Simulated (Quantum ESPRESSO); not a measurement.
# O K-edge XANES of IrO3 (Pm-3m)

Aim: the near-edge shape at the O K edge of IrO3 (Pm-3m), and what the core hole does to it.

Main program and level: Quantum ESPRESSO 7.5; X-ray absorption near-edge structure, plane-wave PAW PBEsol, one-electron final states by a Lanczos continued fraction, without spin-orbit coupling.

## Step 1: Set-up

Symmetry: Pm-3m, No. 221, cubic system. The conventional cell has a = 3.791 Å, b = 3.791 Å, c = 3.791 Å, α = 90.00°, β = 90.00°, γ = 90.00°. Ir has 6 O at 1.90 Å nearest. Nearest to O lie 2 Ir at 1.90 Å. Farther neighbours and most contacts between anions are not listed.

## Step 2: The field without a hole

A plain self-consistent run shows whether there is a gap, which decides the set-up of the core-hole run.

The input, scf.in:

```
&control
   calculation='scf', prefix='x', pseudo_dir='../pp', outdir='tmp', tprnfor=.true.
/
&system
   ibrav=0, nat=4, ntyp=3, nbnd=18
   ecutwfc=50, ecutrho=360
   occupations='smearing', smearing='mv', degauss=0.015
/
&electrons
   conv_thr=4.0e-08, electron_maxstep=120
   mixing_beta=0.5
/
ATOMIC_SPECIES
Ir 1.0 Ir.pbesol-n-kjpaw.UPF
O3 1.0 O.pbesol-n-kjpaw.UPF
O 1.0 O.pbesol-n-kjpaw.UPF
CELL_PARAMETERS angstrom
  3.79092300 0.00000000 0.00000000
  0.00000000 3.79092300 0.00000000
  0.00000000 0.00000000 3.79092300
ATOMIC_POSITIONS crystal
Ir   0.50000000 0.50000000 0.50000000
O3   0.50000000 0.00000000 0.50000000
O    0.00000000 0.50000000 0.50000000
O    0.50000000 0.50000000 0.00000000
K_POINTS automatic
7 7 7 0 0 0
```

The input, Ir.pbesol-n-kjpaw.ld1.in:

```
&input
   title='Ir', zed=77., rel=1, iswitch=3, dft='PBESOL',
   config='[Xe] 4f14 6s2 6p0 5d7'
/
&inputp
   file_pseudopw='Ir.pbesol-n-kjpaw.UPF', author='',
   lpaw=.true.,
   pseudotype=3,
   lloc=-1,
   rcloc=2.1,
   which_augfun='PSQ',
   rmatch_augfun_nc=.true.,
   nlcc=.true.,
   new_core_ps=.true.,
   rcore=1.8,
   tm=.true.,
   lgipaw_reconstruction=.true., use_paw_as_gipaw=.true.
/
6
6S  1  0  2.00  0.00  1.90  2.40  0.0
6S  1  0  0.00  0.40  1.90  2.40  0.0
6P  2  1  0.00  0.00  2.30  2.70  0.0
6P  2  1  0.00  6.40  2.30  2.70  0.0
5D  3  2  7.00  0.00  1.10  2.00  0.0
5D  3  2  0.00  4.30  1.10  2.00  0.0
```

The input, O.pbesol-n-kjpaw.ld1.in:

```
&input
   title='O', zed=8., rel=1, iswitch=3, dft='PBESOL',
   config='[He] 2s2 2p4'
/
&inputp
   file_pseudopw='O.pbesol-n-kjpaw.UPF', author='',
   lpaw=.true.,
   pseudotype=3,
   lloc=-1,
   rcloc=1.1,
   which_augfun='PSQ',
   rmatch_augfun_nc=.true.,
   nlcc=.true.,
   new_core_ps=.true.,
   rcore=0.7,
   tm=.true.,
   lgipaw_reconstruction=.true., use_paw_as_gipaw=.true.
/
4
2S  1  0  2.00  0.00  1.00  1.30  0.0
2S  1  0  0.00  1.00  1.00  1.30  0.0
2P  2  1  4.00  0.00  0.90  1.35  0.0
2P  2  1  0.00  0.05  0.90  1.35  0.0
```

The run is started by

```bash
> OMP_NUM_THREADS=1 mpirun --oversubscribe --bind-to none -np 4 pw.x -nk 4 -in scf.in > scf.out
```

The program printed:

```text
     [... banner and references ...]
using ibrav=0 with symmetry is DISCOURAGED, use correct ibrav instead

     G-vector sticks info
     --------------------

     Using Slab Decomposition

     bravais-lattice index     =            0
     lattice parameter (alat)  =       7.1638  a.u.
     unit-cell volume          =     367.6474 (a.u.)^3
     number of atoms/cell      =            4
     number of atomic types    =            3
     number of electrons       =        27.00
     number of Kohn-Sham states=           18
     kinetic-energy cutoff     =      50.0000  Ry
     charge density cutoff     =     360.0000  Ry
     scf convergence threshold =      4.0E-08
     mixing beta               =       0.5000
     number of iterations used =            8  plain     mixing
     Exchange-correlation= SLA  PW   PSX  PSC
                           (   1   4  10   8   0   0   0)

     celldm(1)=   7.163806  celldm(2)=   0.000000  celldm(3)=   0.000000
     celldm(4)=   0.000000  celldm(5)=   0.000000  celldm(6)=   0.000000

     crystal axes: (cart. coord. in units of alat)
               a(1) = (   1.000000   0.000000   0.000000 )
               a(2) = (   0.000000   1.000000   0.000000 )
               a(3) = (   0.000000   0.000000   1.000000 )

     reciprocal axes: (cart. coord. in units 2 pi/alat)
               b(1) = (  1.000000  0.000000  0.000000 )
               b(2) = (  0.000000  1.000000  0.000000 )
               b(3) = (  0.000000  0.000000  1.000000 )

     PseudoPot. #1 for Ir:     Pseudo is Projector augmented-wave + core cor, Zval =  9.0

     ../pp/O.pbesol-n-kjpaw.UPF
     Pseudo is Projector augmented-wave + core cor, Zval =  6.0
     Shape of augmentation charge: PSQ
     Using radial grid of 1095 points,  4 beta functions with:
                l(1) =   0
                l(2) =   0
                l(3) =   1
                l(4) =   1
     Q(r) pseudized with 0 coefficients

     ../pp/O.pbesol-n-kjpaw.UPF
     Pseudo is Projector augmented-wave + core cor, Zval =  6.0
     Shape of augmentation charge: PSQ
     Using radial grid of 1095 points,  4 beta functions with:
                l(1) =   0
                l(2) =   0
                l(3) =   1
                l(4) =   1
     Q(r) pseudized with 0 coefficients

     atomic species   valence    mass     pseudopotential
     Ir                9.00     1.00000     Ir( 1.00)
     O3                6.00     1.00000     O ( 1.00)
     O                 6.00     1.00000     O ( 1.00)

     16 Sym. Ops., with inversion, found

   Cartesian axes

     site n.     atom                  positions (alat units)
         1        Ir     tau(   1) = (   0.5000000   0.5000000   0.5000000  )
         2        O3     tau(   2) = (   0.5000000   0.0000000   0.5000000  )
         3        O      tau(   3) = (   0.0000000   0.5000000   0.5000000  )
         4        O      tau(   4) = (   0.5000000   0.5000000   0.0000000  )

     number of k points=    40  Marzari-Vanderbilt smearing, width (Ry)=  0.0150
                       cart. coord. in units 2pi/alat
        k(    1) = (   0.0000000   0.0000000   0.0000000), wk =   0.0058309
        k(    2) = (   0.0000000   0.0000000   0.1428571), wk =   0.0233236
        k(    3) = (   0.0000000   0.0000000   0.2857143), wk =   0.0233236
        k(    4) = (   0.0000000   0.0000000   0.4285714), wk =   0.0233236
        k(    5) = (   0.0000000   0.1428571   0.1428571), wk =   0.0466472
[...]
k(   38) = (   0.4285714   0.1428571   0.4285714), wk =   0.0466472
        k(   39) = (   0.2857143   0.4285714   0.2857143), wk =   0.0466472
        k(   40) = (   0.4285714   0.2857143   0.4285714), wk =   0.0466472

     Dense  grid:    42379 G-vectors     FFT dimensions: (  45,  45,  45)

     Smooth grid:    17461 G-vectors     FFT dimensions: (  36,  36,  36)

     Initial potential from superposition of free atoms

[...]
estimated scf accuracy    <       3.02910008 Ry

     iteration #  3     ecut=    50.00 Ry     beta= 0.50
     Davidson diagonalization with overlap
     ethr =  6.70E-03,  avg # of iterations =  1.0

     total energy              =    -834.66769766 Ry
     estimated scf accuracy    <       0.01550724 Ry

     iteration #  4     ecut=    50.00 Ry     beta= 0.50
     Davidson diagonalization with overlap
     ethr =  5.74E-05,  avg # of iterations =  8.4

     total energy              =    -834.69620316 Ry
     estimated scf accuracy    <       0.00561004 Ry

     iteration #  5     ecut=    50.00 Ry     beta= 0.50
     Davidson diagonalization with overlap
     ethr =  2.08E-05,  avg # of iterations =  2.7

     total energy              =    -834.69764650 Ry
     estimated scf accuracy    <       0.00047287 Ry

[...]
c_bands:  1 eigenvalues not converged
     c_bands:  1 eigenvalues not converged
     c_bands:  1 eigenvalues not converged
     c_bands:  2 eigenvalues not converged
     c_bands:  1 eigenvalues not converged
[...]
total energy              =    -834.69804161 Ry
[...]
iteration # 14     ecut=    50.00 Ry     beta= 0.50
     Davidson diagonalization with overlap
     c_bands:  1 eigenvalues not converged
     c_bands:  1 eigenvalues not converged
     ethr =  3.85E-09,  avg # of iterations =  9.9

     total energy              =    -834.69804188 Ry
     estimated scf accuracy    <       0.00000854 Ry

     iteration # 15     ecut=    50.00 Ry     beta= 0.50
     Davidson diagonalization with overlap
     ethr =  3.85E-09,  avg # of iterations =  5.5

     total energy              =    -834.69804188 Ry
     estimated scf accuracy    <       0.00000115 Ry

     iteration # 16     ecut=    50.00 Ry     beta= 0.50
     Davidson diagonalization with overlap
     ethr =  3.85E-09,  avg # of iterations =  4.1

     End of self-consistent calculation

          k = 0.0000 0.0000 0.0000 (  2109 PWs)   bands (ev):

   -14.3767 -13.3789 -13.3788   0.3568   0.3568   0.3568   1.5530   1.5530
     1.5530   3.2272   3.2272   3.2272   3.2592   3.2592   3.2592   5.3446
     5.3446  11.2006

          k = 0.0000 0.0000 0.1429 (  2180 PWs)   bands (ev):

   -14.2862 -13.3750 -13.2779  -0.6638   0.2556   0.2556   1.1334   1.1334
     1.5578   2.6241   3.2041   3.2447   3.2448   3.9515   3.9515   5.3456
     6.6926  11.7754

          k = 0.0000 0.0000 0.2857 (  2184 PWs)   bands (ev):

   -14.1256 -13.3662 -12.9568  -2.5602  -0.0997  -0.0996   0.8075   0.8076
[...]
8.2387  12.8042

          k = 0.0000 0.0000 0.4286 (  2176 PWs)   bands (ev):

[...]
8.9713  11.2001

          k = 0.0000 0.1429 0.1429 (  2185 PWs)   bands (ev):

[...]
7.3783  12.1154

[...]
k = 0.4286 0.1429 0.4286 (  2193 PWs)   bands (ev):

[...]
11.2000  12.4849

          k = 0.2857 0.4286 0.2857 (  2199 PWs)   bands (ev):

[...]
-0.9821   3.7478   3.7528   4.0570   5.4866   6.0035   6.1142  10.2972
    11.2000  11.5957

          k = 0.4286 0.2857 0.4286 (  2204 PWs)   bands (ev):

   -13.0085 -12.5424 -12.5132  -4.0499  -3.6729  -2.2472  -1.8236  -1.4063
    -1.4056   3.9013   3.9076   4.3373   6.0364   6.0819   6.3951  10.8753
    11.1999  12.4803

     the Fermi energy is     5.5343 ev

!    total energy              =    -834.69804227 Ry
     total all-electron energy =    -36095.518534 Ry
     estimated scf accuracy    <       0.00000002 Ry
     smearing contrib. (-TS)   =       0.00079122 Ry
     internal energy E=F+TS    =    -834.69883348 Ry

     The total energy is F=E-TS. E is the sum of the following terms:
     one-electron contribution =     -50.37369520 Ry
     hartree contribution      =      44.24820555 Ry
     xc contribution           =     -45.00925243 Ry
     ewald contribution        =     -96.75805278 Ry
     one-center paw contrib.   =    -686.80603862 Ry

     convergence has been achieved in  16 iterations

     Forces acting on atoms (cartesian axes, Ry/au):

     atom    1 type  1   force =     0.00000000    0.00000000    0.00000000
     atom    2 type  2   force =     0.00000000    0.00000000    0.00000000
     atom    3 type  3   force =     0.00000000    0.00000000    0.00000000
     atom    4 type  3   force =     0.00000000    0.00000000    0.00000000

     Total force =     0.000000     Total SCF correction =     0.000000

     XML data file, charge density, pseudopotentials, collected wavefunctions

=------------------------------------------------------------------------------=
   JOB DONE.
=------------------------------------------------------------------------------=
```

Run time: 20 s. Hardware: 4 MPI ranks of Arm Neoverse V1, shared host; peak memory 0.1 GiB; 79 s of CPU time.

Absorbing atoms carry a label of their own (element plus a letter or digit), as the spectrum program needs them as separate species.

The mesh shows no gap, so the system is treated as a metal and the core electron is put at the Fermi level (neutral cell).

## Step 3: Spectrum without a core hole, O atom 2

This cheap baseline ignores the attraction of the hole: it shows the absorber's empty states as they are in the ground state.

The absorber has 2 Ir at 1.90 Å (linear, site symmetry 4/mmm).

The input, xspectra.in:

```
&input_xspectra
   calculation='xanes_dipole', edge='K'
   prefix='x', outdir='tmp', xiabs=2, xe0=5.5343
   xonly_plot=.false., x_save_file='xanes.sav'
   xniter=3000, xcheck_conv=20, xerror=0.005
   xcoordcrys=.false., xepsilon(1)=1, xepsilon(2)=0, xepsilon(3)=0
/
&plot
   xnepoint=413, xemin=-10, xemax=45, terminator=.true., cut_occ_states=.true.
   xgamma=0.4
/
&pseudos
   filecore='../O.wfc'
/
&cut_occ
   cut_desmooth=0.1, cut_stepl=0.05, cut_stepu=0.05, cut_ierror=1e-5
/
8 8 8 0 0 0
```

The run is started by

```bash
> OMP_NUM_THREADS=1 mpirun --oversubscribe --bind-to none -np 4 xspectra.x -nk 4 -in xspectra.in > xspectra.out
```

The program printed:

```text
     [... banner and references ...]
Reading input_file

     calculation: xanes_dipole

     xepsilon  [cartesian coordinates]:   1.000000   0.000000   0.000000

     xonly_plot: FALSE
        => complete calculation: Lanczos + spectrum plot

     filecore (core-wavefunction file): ../O.wfc

     main plot parameters:
        cut_occ_states: TRUE
        gamma_mode:  constant
        -> using xgamma [eV]:  0.40
        xemin [eV]: -10.00
        xemax [eV]:  45.00
        xnepoint:  413
        xe0 [eV]:   5.534300 (energy zero read in input file)

[...]
Results of STEP 1 successfully written in x_save_file
     x_save_file name:
     ->  xanes.sav
     x_save_file version:  2

     ... End STEP 1 ...

     ... Begin STEP 2 ...

     The spectrum is calculated using the following parameters:
        xe0 [eV]:    5.5343
        the occupied states are elimintate from the spectrum
        xemin [eV]: -10.00
        xemax [eV]:  45.00
        xnepoint:  413
        constant broadening parameter [eV]:    0.400
        Core level energy [eV]:  -543.1
         (from electron binding energy of neutral atoms in X-ray data booklet)

     Cross-section successfully written in xanes.dat

     ... End STEP 2 ...

                                END JOB XSpectra
```

Elapsed: 85 s, on 4 MPI ranks; peak memory 0.09 GiB.

The O K spectrum, O atom 2, no core hole (energy from the energy zero of the input (xe0, at the border of filled and empty states); intensity scaled to a mean of 1 over the first 20 eV; the points at xe0, where the cut of filled states can leave a spike, are interpolated):

```
E (eV)  intensity
 -2.00       0.16
 -1.25       0.31
 -0.50       0.98
  0.25       3.55
  1.00       1.80
  1.75       0.76
  2.50       0.71
  3.25       0.52
  4.00       0.84
  4.75       0.80
  5.50       0.83
  6.25       0.95
  7.00       0.84
  7.75       0.48
  8.50       0.58
  9.25       0.67
 10.00       0.47
 10.75       0.77
 11.50       1.03
 12.25       0.91
 13.00       1.16
 13.75       1.76
 14.50       1.84
 15.25       1.44
 16.00       1.50
 16.75       1.08
 17.50       0.64
 18.25       0.39
 19.00       0.41
 19.75       0.41
 20.50       0.53
 21.25       0.61
 22.00       0.54
 22.75       0.58
 23.50       0.70
 24.25       0.92
 25.00       1.23
 25.75       0.86
 26.50       0.46
 27.25       0.33
 28.00       0.32
 28.75       0.25
 29.50       0.20
 30.25       0.21
 31.00       0.23
 31.75       0.30
```

Main maxima below 24 eV (height): 0.3 eV (3.65), 5.2 eV (0.90), 6.4 eV (1.01), 11.4 eV (1.05), 14.2 eV (2.00) and 15.8 eV (1.54). A K edge sees empty p states; the first features are O p mixed into the empty d states of the Ir neighbours, and the broad ones above probably into the cations' higher empty bands.

## Step 4: Another broadening

The final state's lifetime shortens with energy, so measured features broaden above the edge; the saved Lanczos coefficients are redrawn with a width that grows.

The input, xspectra_plot.in:

```
&input_xspectra
   calculation='xanes_dipole', edge='K'
   prefix='x', outdir='tmp', xiabs=2, xe0=5.5343
   xonly_plot=.true., x_save_file='xanes.sav'
   xniter=3000, xcheck_conv=20, xerror=0.005
   xcoordcrys=.false., xepsilon(1)=1, xepsilon(2)=0, xepsilon(3)=0
/
&plot
   xnepoint=413, xemin=-10, xemax=45, terminator=.true., cut_occ_states=.true.
   gamma_mode='variable', gamma_energy(1)=4, gamma_energy(2)=25, gamma_value(1)=0.3, gamma_value(2)=2.5
/
&pseudos
   filecore='../O.wfc'
/
&cut_occ
   cut_desmooth=0.1, cut_stepl=0.05, cut_stepu=0.05, cut_ierror=1e-5
/
8 8 8 0 0 0
```

The run is started by

```bash
> OMP_NUM_THREADS=1 xspectra.x -in xspectra_plot.in > xspectra_plot.out
```

The program printed:

```text
     [... banner and references ...]
Reading input_file
     -------------------------------------------------------------------------

     calculation: xanes_dipole

     xonly_plot: TRUE
        => only the spectrum plot

     main plot parameters:
        cut_occ_states: TRUE
        gamma_mode:  variable
        -> first, constant up to point ( 4.00, 0.30) [eV]
        -> then, linear up to point (25.00, 2.50) [eV]
        -> finally, constant up to xemax
        xemin [eV]: -10.00
        xemax [eV]:  45.00
        xnepoint:  413
[...]
xemin [eV]: -10.00
        xemax [eV]:  45.00
        xnepoint:  413
        energy-dependent broadening parameter:
         -> first, constant up to point ( 4.00, 0.30) [eV]
         -> then, linear up to point (25.00, 2.50) [eV]
         -> finally, constant up to xemax
        Core level energy [eV]:  -543.1
         (from electron binding energy of neutral atoms in X-ray data booklet)

     Cross-section successfully written in xanes.dat

     -------------------------------------------------------------------------
                                END JOB XSpectra
     -------------------------------------------------------------------------
[key lines of the parts left out:]
Fermi level [eV]:   5.8977
```

Elapsed: 9.7 s, on 1 MPI rank; peak memory 0.06 GiB.

With a Lorentzian half width 0.3 eV up to 4 eV, rising linearly to 2.5 eV at 25 eV, the maxima are 0.3 eV (4.33), 2.4 eV (0.74), 4.0 eV (0.95), 5.2 eV (0.90), 6.4 eV (0.94) and 14.3 eV (1.37).

## Step 5: Supercell without a hole, the energy reference

The photon energy needs a difference of total energies, so the cell and mesh of the coming hole run are first run without a hole.

The input, scf.in:

```
&control
   calculation='scf', prefix='x', pseudo_dir='../pp', outdir='tmp', tprnfor=.true.
/
&system
   ibrav=0, nat=16, ntyp=2, nbnd=66
   ecutwfc=50, ecutrho=360
   occupations='smearing', smearing='mv', degauss=0.015
/
&electrons
   conv_thr=1.6e-07, electron_maxstep=120
   mixing_beta=0.5
/
ATOMIC_SPECIES
Ir 1.0 Ir.pbesol-n-kjpaw.UPF
O 1.0 O.pbesol-n-kjpaw.UPF
CELL_PARAMETERS angstrom
  3.79092300 3.79092300 3.79092300
  -3.79092300 3.79092300 -3.79092300
  -3.79092300 3.79092300 3.79092300
ATOMIC_POSITIONS crystal
Ir   0.50000000 0.00000000 0.00000000
Ir   0.00000000 0.50000000 0.00000000
Ir   0.50000000 0.50000000 0.50000000
Ir   0.00000000 0.00000000 0.50000000
O    0.25000000 0.75000000 0.00000000
O    0.75000000 0.25000000 0.00000000
O    0.25000000 0.25000000 0.50000000
O    0.75000000 0.75000000 0.50000000
O    0.25000000 0.00000000 0.25000000
O    0.75000000 0.50000000 0.25000000
O    0.25000000 0.50000000 0.75000000
O    0.75000000 0.00000000 0.75000000
O    0.50000000 0.25000000 0.75000000
O    0.00000000 0.75000000 0.75000000
O    0.50000000 0.75000000 0.25000000
O    0.00000000 0.25000000 0.25000000
K_POINTS automatic
5 5 5 0 0 0
```

The run is started by

```bash
> OMP_NUM_THREADS=1 mpirun --oversubscribe --bind-to none -np 4 pw.x -nk 4 -in scf.in > scf.out
```

The program printed:

```text
     [... banner and references ...]
[banner, memory and clock lines left out]
Found identity + (  0.5000 -0.5000  0.0000) symmetry
     This is a supercell, fractional translations are disabled
     using ibrav=0 with symmetry is DISCOURAGED, use correct ibrav instead

     G-vector sticks info

     bravais-lattice index     =            0
     lattice parameter (alat)  =      12.4081  a.u.
     unit-cell volume          =    1470.5896 (a.u.)^3
[...]
atom    3 type  1   force =     0.00000000    0.00000000   -0.00000000
[...]
atom   15 type  2   force =     0.00000440    0.00000440    0.00000000
     atom   16 type  2   force =     0.00000440   -0.00000440   -0.00000000

     Total force =     0.000022     Total SCF correction =     0.000046
     SCF correction compared to forces is large: reduce conv_thr to get better values

     XML data file, charge density, pseudopotentials, collected wavefunctions
[key lines of the parts left out:]
!    total energy              =   -3338.78438577 Ry
the Fermi energy is     5.6090 ev
convergence has been achieved in  11 iterations
```

Run time: 84 s. Hardware: 4 MPI ranks; peak memory 0.34 GiB.

Reference energy: -1964418.087 eV with the cores included.

(Continued in part 2 of 4.)

[Banner, clock and machine lines of the logs are left out without a mark of their own.]

[Logs are printed without paths, hosts, clocks, repeated set-up lines and the standing remarks that a program may print on its own settings, such as how far it seeks lower states.]

[Hosts, paths, dates, database ids (printed as entryN), source tags and the programs' standing remarks are cut or masked in the printed files.]

[Lists of maxima count a maximum above −3 eV only where it reaches 4 % of the highest in the window and stands out from its surroundings by 2 % of it (1.5 % where it reaches 55 %); shoulders and weaker maxima are passed over, and of the rest the first, up to two pre-edge ones and the few strongest are named.]
